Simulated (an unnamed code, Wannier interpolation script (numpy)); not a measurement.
# Strain and the Hall conductivities of YRh

Aim: follow the Hall conductivities of YRh as the cell is strained.

Method: LDA, plane waves, spinors with spin–orbit coupling; Wannier interpolation on the unnamed code's states.

Most raw output is cut from this account.

## 1. The structure

The structure is cubic, space group Pm-3m (No. 221). The conventional cell has a = 3.407 Å, b = 3.407 Å, c = 3.407 Å, α = 90.00°, β = 90.00°, γ = 90.00°. Nearest to Y lie 8 Rh at 2.95 Å. Rh has 8 Y at 2.95 Å nearest. Farther neighbours are not listed.

The cell is taken from the Crystallography Open Database. 

## 2. Self-consistent run, the unnamed code

Without spin–orbit coupling the spin Hall conductivity of a non-magnetic crystal vanishes, so the run uses two-component states. It also sets the energy scale for the windows of the Wannier step. A path through the zone is solved too, as a test for the model.

Contents of input.yaml:

```yaml
crystal:
  lattice:
    - [3.407, 0.0, 0.0]
    - [0.0, 3.407, 0.0]
    - [0.0, 0.0, 3.407]
  atoms:
    - { symbol: "Y", position: [0.5, 0.5, 0.5] }
    - { symbol: Rh, position: [0.0, 0.0, 0.0] }
kpoints:
  mp_grid: { grid: [6, 6, 6] }
  band_path:
    path:
      - [0.0, 0.0, 0.0]
      - [0.0, 0.5, 0.0]
      - [0.5, 0.5, 0.0]
      - [0.0, 0.0, 0.0]
      - [0.5, 0.5, 0.5]
      - [0.0, 0.5, 0.0]
    npoints: 15
scf:
  occupations: { method: fermi_dirac, width: 0.05 }
  n_extra_bands: 26
  max_iter: 120
hamiltonian:
  xc: lda
magnetization:
  noncollinear: true
  spin_orbit: true
output:
  write_bands: true
  eigenvalues: true
checkpoint:
  write: ck
```

The run is started by

```sh
$ dft run input.yaml --threads 4 --pin off --max-ram 9216MiB --backend cpu --events-out ev --progress --plain --runs-dir out
```

It took 4.8 s on 4 threads of Intel Xeon Platinum 8488C (Sapphire Rapids), shared host; peak memory 0.64 GiB.

Numbers from this step:

- Fermi energy: 15.35 eV

The run, held to time reversal, converged; its Fermi energy lies at 15.35 eV on this program's zero.

## 3. Wannier functions

Hall sums need up to millions of k-points, far too many to solve directly. Wannier functions carry the Hamiltonian from a coarse mesh to any point. States in the frozen window are kept exactly on the mesh, and the wide outer window gives the s and p orbitals states to project on.

Trial orbitals: Y 5s, Y 5p, Y 4d, Rh 5s, Rh 5p and Rh 4d (36 spinor functions). The windows are counted from the Fermi energy of the run before: outer to 34.0 eV above it, frozen to 3.0 eV.

input.yaml, the sections that differ from step 2:

```yaml
kpoints:
  mp_grid: { grid: [6, 6, 6] }
checkpoint:
  read: ck
output:
  wannier:
    kmesh: [4, 4, 4]
    projections:
      - { species: "Y", l: s, shell: 5 }
      - { species: "Y", l: p, shell: 5 }
      - { species: "Y", l: d, shell: 4 }
      - { species: Rh, l: s, shell: 5 }
      - { species: Rh, l: p, shell: 5 }
      - { species: Rh, l: d, shell: 4 }
    seedname: w
    disentanglement: { window: [9.28, 49.37], frozen_window: [9.28, 18.35] }
# crystal, scf, hamiltonian, magnetization: as in step 2
```

Wall time 10 s (4 threads); peak memory 0.84 GiB; 33 s of CPU time.

The run warns that some states missed the solver's threshold; the test on the path below shows whether that reached the model.

The run wrote the overlaps, projections and energies for the next step.

## 4. Berry-phase sums

Now the model is summed over the zone. Several meshes show the convergence; the finer ones use the symmetry of the state to skip equivalent points.

A script picks the subspace from the projections, lowers the spread by a short descent, and takes spin and orbital operators from the orthonormalised projections. Pairs of states closer than 0.02 eV are damped in the spin and orbital sums (the key broadening serves the optics alone). Meshes are rounded to multiples of the Wannier mesh, and the results are averaged over the point group, which imposes its zeros and equalities. The tops of the windows are set anew from the energies on the Wannier mesh. 

Contents of berry.in:

```
seed = w
model = projections
fermi_energy = 15.35131
temperature = 300
threads = 4
electrons = 12
meshes = 24 24 24  48 48 48  72 72 72
reduce_mesh = true
outer_window = 9.28 47.94
frozen_window = 9.28 18.35
subspace_iterations = 15
spread_steps = 150
start = atomic
broadening = 0.1
bands_file = bands.tsv
path = 0 0 0  0 0.5 0  0.5 0.5 0  0 0 0  0.5 0.5 0.5  0 0.5 0
check_window = 1.5
```

The run is started by

```sh
$ python berry.py berry.in
```

Run time: 33 s. Hardware: 4 threads; peak memory 0.33 GiB.

Counting electrons on the dense mesh moves the Fermi energy by -35 meV from the typed one; the mesh and smearing of the self-consistent run and the miss of the model all enter. All sums of the script use the moved value.

The model follows the run's bands within 1.5 eV of the Fermi energy to 24 meV r.m.s. and 134 meV at worst, inside the 50 and 400 meV that were set as limits.

On the meshes from coarse to fine the spin Hall component z:xy at 300 K reads 1240, 1533 and 1258 (hbar/e) S/cm. The last step changes it by about 22 %, so the sum is not converged.

T = 300 K, mesh [72, 72, 72]. The spin Hall conductivity, z:xy = x:yz = y:zx by shift of the Fermi energy, zero at the neutral filling:

shift of the Fermi energy (eV), spin Hall conductivity, z:xy = x:yz = y:zx ((hbar/e) S/cm) and a bar:
```
    -1.50        593 ##############
    -1.40        334 #######
    -1.30        152 ###
    -1.20         95 #
    -1.10         67 #
    -1.00         45 
    -0.90         75 #
    -0.80        110 ##
    -0.65        175 ###
    -0.55        187 ####
    -0.45        174 ###
    -0.35        210 ####
    -0.25        315 #######
    -0.15        564 #############
    -0.05       1040 #########################
     0.00       1258 ##############################
     0.05       1171 ############################
     0.15        562 #############
     0.25        335 #######
     0.35        241 #####
     0.45        206 ####
     0.55        187 ####
     0.65        179 ###
     0.80        180 ###
     0.90        187 ####
     1.00        189 ####
     1.10        180 ###
     1.20        163 ###
     1.30        148 ###
     1.40        134 ##
     1.50        121 ##
```

## 5. The state with spin–orbit coupling, the unnamed code

The cell is changed (volume strain -0.060, counted from the unstrained cell), and the chain is run anew.

The cell differs from the one that the last finished run ended in (a 3.407 → 3.337 Å, b 3.407 → 3.337 Å, c 3.407 → 3.337 Å).

input.yaml, the sections that differ from step 3:

```yaml
crystal:
  lattice:
    - [3.33744987, 0.0, 0.0]
    - [0.0, 3.33744987, 0.0]
    - [0.0, 0.0, 3.33744987]
  atoms:
    - { symbol: "Y", position: [0.5, 0.5, 0.5] }
    - { symbol: Rh, position: [0.0, 0.0, 0.0] }
kpoints:
  mp_grid: { grid: [6, 6, 6] }
  band_path:
    path:
      - [0.0, 0.0, 0.0]
      - [0.0, 0.5, 0.0]
      - [0.5, 0.5, 0.0]
      - [0.0, 0.0, 0.0]
      - [0.5, 0.5, 0.5]
      - [0.0, 0.5, 0.0]
    npoints: 15
output:
  write_bands: true
  eigenvalues: true
checkpoint:
  write: ck
# scf, hamiltonian, magnetization: as in step 3
```

The run is started by

```sh
$ dft run input.yaml --threads 4 --pin off --max-ram 9216MiB --backend cpu --events-out ev --progress --plain --runs-dir out
```

It took 4.5 s on 4 threads; peak memory 0.61 GiB; 16 s of CPU time.

This step gave:

```yaml
fermi_energy: 16.58 eV
```

The run, held to time reversal, converged; its Fermi energy lies at 16.58 eV on this program's zero.

## 6. Wannier functions

The Wannier step is made anew for this run.

Trial orbitals: Y 5s, Y 5p, Y 4d, Rh 5s, Rh 5p and Rh 4d (36 spinor functions). The windows are counted from the Fermi energy of the run before: outer to 35.5 eV above it, frozen to 3.0 eV.

input.yaml, the sections that differ from step 5:

```yaml
kpoints:
  mp_grid: { grid: [6, 6, 6] }
checkpoint:
  read: ck
output:
  wannier:
    kmesh: [4, 4, 4]
    projections:
      - { species: "Y", l: s, shell: 5 }
      - { species: "Y", l: p, shell: 5 }
      - { species: "Y", l: d, shell: 4 }
      - { species: Rh, l: s, shell: 5 }
      - { species: Rh, l: p, shell: 5 }
      - { species: Rh, l: d, shell: 4 }
    seedname: w
    disentanglement: { window: [10.3, 52.04], frozen_window: [10.3, 19.58] }
# crystal, scf, hamiltonian, magnetization: as in step 5
```

Run time: 9.9 s. Hardware: 4 threads; peak memory 0.83 GiB; 32 s of CPU time.

The run warns that some states missed the solver's threshold; the test on the path below shows whether that reached the model.

The run wrote the overlaps, projections and energies for the next step.

## 7. Berry-phase sums

The script again builds its own model from the overlaps and sums it.

Contents of berry.in:

```
seed = w
model = projections
fermi_energy = 16.58023
temperature = 300
threads = 4
electrons = 12
meshes = 24 24 24  52 52 52  76 76 76
reduce_mesh = true
outer_window = 10.3 50.00
frozen_window = 10.3 19.58
subspace_iterations = 15
spread_steps = 150
start = atomic
broadening = 0.05
bands_file = bands.tsv
path = 0 0 0  0 0.5 0  0.5 0.5 0  0 0 0  0.5 0.5 0.5  0 0.5 0
check_window = 1.5
```

The run is started by

```sh
$ python berry.py berry.in
```

Run time: 46 s. Hardware: 4 threads; peak memory 0.44 GiB.

Counting electrons on the dense mesh moves the Fermi energy by -47 meV from the typed one; the mesh and smearing of the self-consistent run and the miss of the model all enter. All sums of the script use the moved value.

The model follows the run's bands within 1.5 eV of the Fermi energy to 49 meV r.m.s. and 263 meV at worst, inside the 50 and 400 meV that were set as limits.

On the meshes from coarse to fine the spin Hall component z:xy at 300 K reads 1205, 1301 and 1094 (hbar/e) S/cm. The last step changes it by about 19 %, so the sum is not converged.

## 8. SCF on spinors, the unnamed code

The cell is changed (axial strain +0.040, counted from the unstrained cell), and the chain is run anew.

The cell differs from the one that the last finished run ended in (c 3.337 → 3.543 Å; other edges change by under 0.2 %).

input.yaml, the sections that differ from step 6:

```yaml
crystal:
  lattice:
    - [3.34083836, 0.0, 0.0]
    - [0.0, 3.34083836, 0.0]
    - [0.0, 0.0, 3.54328]
  atoms:
    - { symbol: "Y", position: [0.5, 0.5, 0.5] }
    - { symbol: Rh, position: [0.0, 0.0, 0.0] }
kpoints:
  mp_grid: { grid: [6, 6, 6] }
  band_path:
    path:
      - [0.0, 0.0, 0.0]
      - [0.0, 0.5, 0.0]
      - [0.5, 0.5, 0.0]
      - [0.0, 0.0, 0.0]
      - [0.0, 0.0, 0.5]
      - [0.0, 0.5, 0.5]
    npoints: 15
output:
  write_bands: true
  eigenvalues: true
checkpoint:
  write: ck
# scf, hamiltonian, magnetization: as in step 6
```

The run is started by

```sh
$ dft run input.yaml --threads 4 --pin off --max-ram 9216MiB --backend cpu --events-out ev --progress --plain --runs-dir out
```

The job ended after 5.4 s (4 threads; peak memory 0.67 GiB).

This step gave:

```yaml
fermi_energy: 15.38 eV
```

The run, held to time reversal, converged; its Fermi energy lies at 15.38 eV on this program's zero.

## 9. The Wannier set

Trial orbitals: Y 5s, Y 5p, Y 4d, Rh 5s, Rh 5p and Rh 4d (36 spinor functions). The windows are counted from the Fermi energy of the run before: outer to 34.0 eV above it, frozen to 3.0 eV.

input.yaml, the sections that differ from step 8:

```yaml
kpoints:
  mp_grid: { grid: [6, 6, 6] }
checkpoint:
  read: ck
output:
  wannier:
    kmesh: [4, 4, 4]
    projections:
      - { species: "Y", l: s, shell: 5 }
      - { species: "Y", l: p, shell: 5 }
      - { species: "Y", l: d, shell: 4 }
      - { species: Rh, l: s, shell: 5 }
      - { species: Rh, l: p, shell: 5 }
      - { species: Rh, l: d, shell: 4 }
    seedname: w
    disentanglement: { window: [9.28, 49.4], frozen_window: [9.28, 18.38] }
# crystal, scf, hamiltonian, magnetization: as in step 8
```

Elapsed: 15 s, on 4 threads; peak memory 0.86 GiB.

The run warns that some states missed the solver's threshold; the test on the path below shows whether that reached the model.

The run wrote the overlaps, projections and energies for the next step.

## 10. Interpolation on dense meshes

Contents of berry.in:

```
seed = w
model = projections
fermi_energy = 15.37952
temperature = 300
threads = 4
electrons = 12
meshes = 20 20 20  40 40 40  60 60 60
reduce_mesh = true
outer_window = 9.28 48.08
frozen_window = 9.28 18.38
subspace_iterations = 15
spread_steps = 150
start = atomic
l_leaves_out = 2 5  # p shells of the metals
broadening = 0.05
bands_file = bands.tsv
path = 0 0 0  0 0.5 0  0.5 0.5 0  0 0 0  0 0 0.5  0 0.5 0.5
check_window = 1.5
```

The run is started by

```sh
$ python berry.py berry.in
```

Wall time 48 s (4 threads); peak memory 0.43 GiB.

Counting electrons on the dense mesh moves the Fermi energy by -88 meV from the typed one; the mesh and smearing of the self-consistent run and the miss of the model all enter. All sums of the script use the moved value.

The model follows the run's bands within 1.5 eV of the Fermi energy to 25 meV r.m.s. and 246 meV at worst, inside the 50 and 400 meV that were set as limits.

On the meshes from coarse to fine the spin Hall component z:xy at 300 K reads 352, 344 and 308 (hbar/e) S/cm. The last step changes it by about 12 %, so the sum is not converged.

## 11. Trends

```tsv
run	spin Hall conductivity ((hbar/e) S/cm)	miss along the path near the Fermi energy, r.m.s. (eV)	core-minutes
unstrained	1258	0.0236	3.2
volume strain -0.060	1094	0.0489	4.0
axial strain +0.040	308	0.0254	4.6
```

The runs together, line z:xy. Spin Hall conductivity, z:xy against shift of the Fermi energy, zero at the neutral filling; values in (hbar/e) S/cm:

```tsv
shift of the Fermi energy (eV)	unstrained	volume strain -0.060	axial strain +0.040
-1.50	593	245	825
-1.35	217	68.2	403
-1.20	94.9	41.1	155
-1.05	53.2	69	91.3
-0.95	53.2	98.8	48.3
-0.80	110	138	61
-0.65	175	196	125
-0.50	176	179	163
-0.35	210	225	142
-0.20	413	393	163
-0.05	1040	851	245
0.00	1258	1094	308
0.05	1171	1211	405
0.20	416	502	844
0.35	241	284	750
0.50	196	276	282
0.65	179	229	286
0.80	180	218	244
0.95	186	221	238
1.05	182	223	239
1.20	163	210	219
1.35	137	187	204
1.50	121	137	176
```

The three components z:xy, x:yz and y:zx, in (ħ/e) S/cm:

```tsv
run	z:xy	x:yz	y:zx
unstrained	1258	1258	1258
volume strain -0.060	1094	1094	1094
axial strain +0.040	308	336	349
```

## 12. Outcome

```json
{
 "spin Hall conductivity z:xy, unstrained": "1258 (hbar/e) S/cm, in doubt",
 "spin Hall conductivity z:xy, volume strain -0.060": "1094 (hbar/e) S/cm, in doubt",
 "spin Hall conductivity z:xy, axial strain +0.040": "308 (hbar/e) S/cm, in doubt"
}
```

**Reading.** The component that moves most, z:xy, spans 308 to 1258 (ħ/e) S/cm over the 3 runs whose values stand. Atoms moved with the cell and were not relaxed. In doubt for unstrained: the spin Hall value (not converged in the mesh). In doubt for volume strain -0.060: the spin Hall value (not converged in the mesh). In doubt for axial strain +0.040: the spin Hall value (not converged in the mesh). The key l_leaves_out is set in some of the runs alone, so the orbital Hall values in their logs rest on different operators. Axial strain changes the main axis by the stated share at fixed volume. Only the intrinsic part is computed; wherever there are carriers, scattering adds side-jump and skew parts of either sign.

[Logs and program files are shortened in this print: banners, set-up blocks, solver, clock and traceback lines can be left out without a mark of their own.]

[Logs are printed without paths, hosts, clocks, repeated set-up lines and the standing remarks that a program may print on its own settings, such as how far it seeks lower states.]

[Hosts, paths, dates, database ids (printed as entryN), source tags and the programs' standing remarks are cut or masked in the printed files.]

[Where a cell is said to come from a database of computed structures, the database is the Materials Project.]

[Lattice constants of own cells that a recipe calls measured were typed without a cited source.]
